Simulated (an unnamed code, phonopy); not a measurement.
## CdTe: gap against volume, fitted and tested on a withheld row

The database entry behind the starting cell differs from later determinations by our own check (an axis about 1.1 % short against later determinations), so it need not match the best structure at ambient conditions.

System: CdTe, 1 Cd and 1 Te in the cell, space group F-43m. From the study “CdTe (F-43m): a volume series of phonon spectra”.

Method: DFT LDA, scalar-relativistic, plane waves, PAW (unnamed code). Settings shared by all rows: cutoff 420 eV. The log warns that the k-mesh is coarse for the response calculation and asks for a check on a denser one.

Computed values, one withheld:

| volume (Å³/atom) | gap (eV) |
| --- | --- |
| 31.915 | 0.706 |
| 32.408 | 0.659 |
| 32.901 | 0.613 |
| 33.395 | 0.568 |
| 33.889 | 0.524 |
| 34.547 | ? |

**Question.** Choose a law, fit it, and give the withheld gap (volume = 34.547 Å³/atom).

**Law.** While the same band edges bound the gap, it moves smoothly with the deformation; a parabola in u = ln(V/33.395) holds the slope and its change. In symbols, E_g = c0 + c1 u + c2 u², with gap in eV.

**Fit.** Least squares on 5 rows gives c0 = 0.568, c1 = -3.00855 and c2 = 0.79236.

| volume (Å³/atom) | u | computed | fit | computed − fit |
| --- | --- | --- | --- | --- |
| 31.915 | -0.04533 | 0.706 | 0.7060 | 0.0000 |
| 32.408 | -0.030001 | 0.659 | 0.6590 | 0.0000 |
| 32.901 | -0.014903 | 0.613 | 0.6130 | 0.0000 |
| 33.395 | 0 | 0.568 | 0.5680 | 0.0000 |
| 33.889 | 0.014684 | 0.524 | 0.5240 | 0.0000 |

The slope at u = 0 is -3.01 eV per unit of ln V, the volume deformation potential of the gap.

**Prediction.** At volume = 34.547 Å³/atom, u = 0.033915, so the law predicts 0.4669 eV. The computed value is 0.467 eV, within one unit of its last digit of the prediction. The row lies beyond the fitted rows, so this is an extrapolation. The miss is of the size of the rounding of the printed values.

Wall times in the study that this comes from, which may hold more runs than are used here (unnamed code, LDA, CdTe, 2 atoms, cutoff 420 eV), all on 4 threads of Arm Neoverse V2, shared host:

| run | k-mesh | q-mesh | runs | wall time |
| --- | --- | --- | --- | --- |
| SCF | 6×6×6 | – | 1 | 1.2 s |
| cell relaxation | 8×8×8 | – | 2 | 2.5 to 4.3 s each |
| DFPT phonons | 8×8×8 | 4×4×4 | 6 | 2.8 to 3.2 min each |
| SCF | 8×8×8 | – | 5 | 1 to 1.6 s each |

[Hosts, paths, dates, database ids (printed as entryN), source tags and the programs' standing remarks are cut or masked in the printed files.]

[A step with changed settings may run another functional than the one named; its input shows which.]
